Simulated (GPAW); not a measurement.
Computed results, one entry a study.

## CdTe: optical spectrum from first principles

Symmetry: F-43m, No. 216, cubic system. Conventional cell: a = 6.410 Å, b = 6.410 Å, c = 6.410 Å, α = 90.00°, β = 90.00°, γ = 90.00°. Nearest to Te lie 4 Cd at 2.78 Å. Cd has 4 Te at 2.78 Å nearest. Farther neighbours and most contacts between anions are not listed.

```
Te Cd
1.0
     0.00000    3.20500    3.20500
     3.20500    0.00000    3.20500
     3.20500    3.20500    0.00000
Te Cd
1 1
Direct
  0.75000 0.75000 0.75000
  0.00000 0.00000 0.00000
```

- method: DFT, PBE, plane-wave PAW (GPAW data sets), scalar-relativistic, RPA, optical limit
- program: GPAW 26.7.0
- settings: response mesh 9×9×9, line width 0.15 eV, local field cutoff 50 eV, cutoff 500 eV, RPA kernel
- cost: 1 run, 6.1 s in all on 1 thread of AMD EPYC 9R14 (Zen 4), shared host (the runs of this entry)
- notes: The database entry behind the starting cell differs from later determinations by our own check (an axis about 1.1 % short against later determinations). In this version of GPAW the matrix elements of the optical limit are incomplete, which can lower ε − 1 by up to a tenth where first-row anions or d states rule, and shift it by more in d metals. Excitons and phonon-assisted transitions are missing; PBE gaps are as a rule too small, which pulls the onset down and ε∞ up. Distinct maxima of Im ε, read by a parabola through the highest points, lie at 2.63 eV (6.3), 3.45 eV (7.7), 4.42 eV (12) and 5.19 eV (9.0). Spin-orbit coupling is left out although heavy atoms are present.
- electronic dielectric constant ε∞, mean over x, y and z (by symmetry where fewer were run) (RPA): 8.63
- main peak of Im epsilon, first axis: 4.42 eV

At this level (PBE, RPA) CdTe has ε∞ = 8.63 and n = 3.09 at 1550 nm, and Im ε peaks at 4.4 eV. Local fields change the static value along x from 9.58 to 8.63 (-10 %).

[Machine, clock and banner lines and Python warnings are left out of the logs.]

[Logs are printed without paths, hosts, clocks, repeated set-up lines and the standing remarks that a program may print on its own settings, such as how far it seeks lower states.]

[Hosts, paths, dates, database ids (printed as entryN), source tags and the programs' standing remarks are cut or masked in the printed files.]
